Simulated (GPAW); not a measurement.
# Cost against accuracy in the optics of WS2 (Tungstenite), part 2 of 2

How far do the settings move the optical read-outs of WS2 (Tungstenite)? The cell comes from an older database entry, whose edges can differ from later determinations, mostly by under a per cent.

GPAW 26.7.0; DFT, PBE, plane-wave PAW (GPAW data sets), scalar-relativistic, RPA, optical limit.

So far, electronic dielectric constant ε∞, mean over x, y and z (by symmetry where fewer were run): step 4 (dielectric function, RPA) 9.93.

The database entry behind the starting cell differs from later determinations by our own check (an axis about 1.4 % long against later determinations), so it need not match the best structure at ambient conditions.

**8. Scissors of 1.6 eV**

The input, df.py:

```python
from gpaw.response.df import DielectricFunction

df = DielectricFunction('full.gpw', frequencies={'type': 'nonlinear', 'domega0': 0.03, 'omega2': 8},
                        ecut=50,
                        eta=0.15,
                        nbands=75,
                        eshift=1.6,
                        txt='df.txt')
for direction in ['x', 'z']:
    df.get_dielectric_function(xc='RPA', direction=direction, filename=f'df_{direction}.csv')
```

The run is started by

```console
$ OMP_NUM_THREADS=1 python df.py
```

Numbers of over 12 decimals in the logs are rounded to 6 here.

What it wrote:

```text
Using integrator: PointIntegrator
NonLinearFrequencyDescriptor(from 0.000 to 101.651 eV, 542 points)
Nonperiodic BCs:  [False False False]
Using integrator: PointIntegrator
NonLinearFrequencyDescriptor(from 0.000 to 101.651 eV, 542 points)
Nonperiodic BCs:  [False False False]

Calculating chi0 body with:
    Ground state adapter containing:
    Number of spins: 1
    Number of kpoints: 432
    Number of irreducible kpoints: 50
    Number of completely occupied states: 26
    Number of partially occupied states: 26

    Linear response parametrization:
    q_c: [0.0, 0.0, 0.0]
[...]
Calculating chi0 optical extensions with:
    Ground state adapter containing:
    Number of spins: 1
    Number of kpoints: 432
    Number of irreducible kpoints: 50
    Number of completely occupied states: 26
    Number of partially occupied states: 26

    Linear response parametrization:
    Number of frequency points: 542
    Planewave cutoff: 50.0
    Number of bands: 75
    Number of planewaves: 81
    Broadening (eta): 0.15
Integrating chi0 head and wings.

Symmetries of q_c:
    Direct symmetries (Uq -> q): 12
    Indirect symmetries (TUq -> q): 0
In total 12 allowed symmetries.

50 groups of equivalent kpoints. 88.425926% reduction.

Integral kind: spectral function wings
```

The job ended after 24 s (1 thread of AMD EPYC 9R45 (Zen 5), shared host; peak memory 0.42 GiB).

Numbers from this step:

```
electronic dielectric constant ε∞, mean over x, y and z (by symmetry where fewer were run) : 7.613
main peak of Im epsilon, first axis                                                        : 4.939 eV
```

The runs together, line E ∥ x. Im ε, E ∥ x against photon energy; read off at these points:

| photon energy (eV) | base run | scissors of 1.6 eV |
| --- | --- | --- |
| 0.00 | 0 | 0 |
| 0.50 | 0.144 | 0.0396 |
| 1.00 | 0.369 | 0.0847 |
| 1.50 | 1.14 | 0.144 |
| 2.00 | 3.14 | 0.233 |
| 2.50 | 11.3 | 0.401 |
| 3.00 | 15.2 | 0.920 |
| 3.34 | 15.7 | 3.10 |
| 3.50 | 15.1 | 3.61 |
| 4.00 | 11.9 | 9.69 |
| 4.50 | 12.3 | 14.5 |
| 4.65 | 13.2 | 15.5 |
| 4.93 | 11.6 | 15.9 |
| 5.00 | 11.4 | 15.8 |
| 5.50 | 8.36 | 12.6 |
| 6.00 | 8.87 | 11.8 |
| 6.50 | 7.47 | 11.8 |
| 7.00 | 6.31 | 9.04 |
| 7.50 | 5.64 | 8.85 |
| 8.00 | 3.99 | 7.89 |
| 8.50 | 4.03 | 6.46 |
| 9.00 | 3.45 | 5.88 |
| 9.50 | 3.82 | 4.15 |
| 10.00 | 3.34 | 3.98 |
| 10.50 | 3.08 | 3.55 |
| 11.00 | 3.36 | 3.97 |
| 11.50 | 3.18 | 3.35 |
| 12.00 | 2.84 | 3.13 |
| 12.50 | 2.32 | 3.27 |
| 13.00 | 2.15 | 3.40 |
| 13.50 | 2.02 | 3.04 |

ε∞ goes from 9.93 to 7.61 and the main peak goes from 3.34 to 4.94 eV, at about the same cost with the bands' step included (this step alone took 24 s, against 25 s).

The Im ε, E ∥ x (base run) has its highest peak at 3.34 eV. 

**9. Scissors of 2 eV**

df.py: that of step 8 with these lines changed.

```diff
@@ -6,3 +6,3 @@
                         nbands=75,
-                        eshift=1.6,
+                        eshift=2.0,
                         txt='df.txt')
```

The run is started by

```console
$ OMP_NUM_THREADS=1 python df.py
```

What it wrote:

```text
Using integrator: PointIntegrator
NonLinearFrequencyDescriptor(from 0.000 to 101.651 eV, 542 points)
Nonperiodic BCs:  [False False False]
Using integrator: PointIntegrator
NonLinearFrequencyDescriptor(from 0.000 to 101.651 eV, 542 points)
Nonperiodic BCs:  [False False False]

Calculating chi0 body with:
    Ground state adapter containing:
    Number of spins: 1
    Number of kpoints: 432
    Number of irreducible kpoints: 50
    Number of completely occupied states: 26
    Number of partially occupied states: 26

    Linear response parametrization:
    q_c: [0.0, 0.0, 0.0]
[...]
Calculating chi0 optical extensions with:
    Ground state adapter containing:
    Number of spins: 1
    Number of kpoints: 432
    Number of irreducible kpoints: 50
    Number of completely occupied states: 26
    Number of partially occupied states: 26

    Linear response parametrization:
    Number of frequency points: 542
    Planewave cutoff: 50.0
    Number of bands: 75
    Number of planewaves: 81
    Broadening (eta): 0.15
Integrating chi0 head and wings.

Symmetries of q_c:
    Direct symmetries (Uq -> q): 12
    Indirect symmetries (TUq -> q): 0
In total 12 allowed symmetries.

50 groups of equivalent kpoints. 88.425926% reduction.

Integral kind: spectral function wings
```

Wall time 24 s (1 thread); peak memory 0.42 GiB.

Read-outs, printed or worked out from the files:

```
electronic dielectric constant ε∞, mean over x, y and z (by symmetry where fewer were run) : 7.233
main peak of Im epsilon, first axis                                                        : 5.338 eV
```

The runs together, line E ∥ x. Table of Im ε, E ∥ x by photon energy; read off at these points:

| photon energy (eV) | base run | scissors of 2 eV |
| --- | --- | --- |
| 0.00 | 0 | 0 |
| 0.50 | 0.144 | 0.0313 |
| 1.00 | 0.369 | 0.0662 |
| 1.50 | 1.14 | 0.110 |
| 2.00 | 3.14 | 0.170 |
| 2.50 | 11.3 | 0.267 |
| 3.00 | 15.2 | 0.464 |
| 3.34 | 15.7 | 0.809 |
| 3.50 | 15.1 | 1.23 |
| 4.00 | 11.9 | 3.23 |
| 4.50 | 12.3 | 11.4 |
| 4.65 | 13.2 | 11.9 |
| 5.00 | 11.4 | 15.4 |
| 5.32 | 9.68 | 15.9 |
| 5.50 | 8.36 | 15.3 |
| 6.00 | 8.87 | 12.0 |
| 6.50 | 7.47 | 12.4 |
| 7.00 | 6.31 | 11.5 |
| 7.50 | 5.64 | 8.43 |
| 8.00 | 3.99 | 8.92 |
| 8.50 | 4.03 | 7.52 |
| 9.00 | 3.45 | 6.35 |
| 9.50 | 3.82 | 5.66 |
| 10.00 | 3.34 | 4.02 |
| 10.50 | 3.08 | 4.06 |
| 11.00 | 3.36 | 3.47 |
| 11.50 | 3.18 | 3.84 |
| 12.00 | 2.84 | 3.36 |
| 12.50 | 2.32 | 3.10 |
| 13.00 | 2.15 | 3.38 |
| 13.50 | 2.02 | 3.20 |

ε∞ goes from 9.93 to 7.23 and the main peak goes from 3.34 to 5.34 eV, at about the same cost with the bands' step included (this step alone took 24 s, against 25 s).

The Im ε, E ∥ x (base run) has its highest peak at 3.34 eV. 

**10. Runs side by side**

Times include the step that made the bands; memory is that of the last step alone.

Times are for 1 thread of AMD EPYC 9R45 (Zen 5), shared host. The series side by side:

| no. | run | electronic dielectric constant ε∞, mean over x, y and z (by symmetry where fewer were run) | main peak of Im epsilon, first axis (eV) | time | memory (GiB) |
| --- | --- | --- | --- | --- | --- |
| 1 | dielectric function, RPA | 9.929 | 3.336 | 3.1 min | 0.42 |
| 2 | scissors of 0.4 eV | 9.179 | 3.737 | 3.1 min | 0.42 |
| 3 | scissors of 0.8 eV | 8.566 | 4.138 | 3.1 min | 0.42 |
| 4 | scissors of 1.2 eV | 8.051 | 4.538 | 3.1 min | 0.42 |
| 5 | scissors of 1.6 eV | 7.613 | 4.939 | 3 min | 0.42 |
| 6 | scissors of 2 eV | 7.233 | 5.338 | 3 min | 0.42 |

**11. Summary of results**

```yaml
electronic_dielectric_constant_eps_infinity_mean_over_x_y_and_z_by_symmetry_where_fewer_were_run_rpa: 9.93
main_peak_of_im_epsilon_first_axis: 3.34 eV
```

In words: ε∞ moves most in “scissors of 2 eV” (-27 %), “scissors of 1.6 eV” (-23 %) and “scissors of 1.2 eV” (-19 %). On the mesh the gap is 1.05 eV and the least direct gap 1.74 eV, so on this mesh the band edges lie at different points. Across the runs of step 10 the electronic dielectric constant ε∞, mean over x, y and z (by symmetry where fewer were run) runs from 7.23 (scissors of 2 eV) to 9.93 (dielectric function, RPA). Excitons and phonon-assisted transitions are missing; PBE gaps are as a rule too small, which pulls the onset down and ε∞ up. Spin-orbit coupling is left out although heavy atoms are present. The sum runs over mesh points, so small or evenly spaced maxima can still be ripples of the mesh. In this version of GPAW the matrix elements of the optical limit are incomplete, which can lower ε − 1 by up to a tenth where first-row anions or d states rule, and shift it by more in d metals.

[Machine, clock and banner lines and Python warnings are left out of the logs.]

[Logs are printed without paths, hosts, clocks, repeated set-up lines and the standing remarks that a program may print on its own settings, such as how far it seeks lower states.]

[Hosts, paths, dates, database ids (printed as entryN), source tags and the programs' standing remarks are cut or masked in the printed files.]
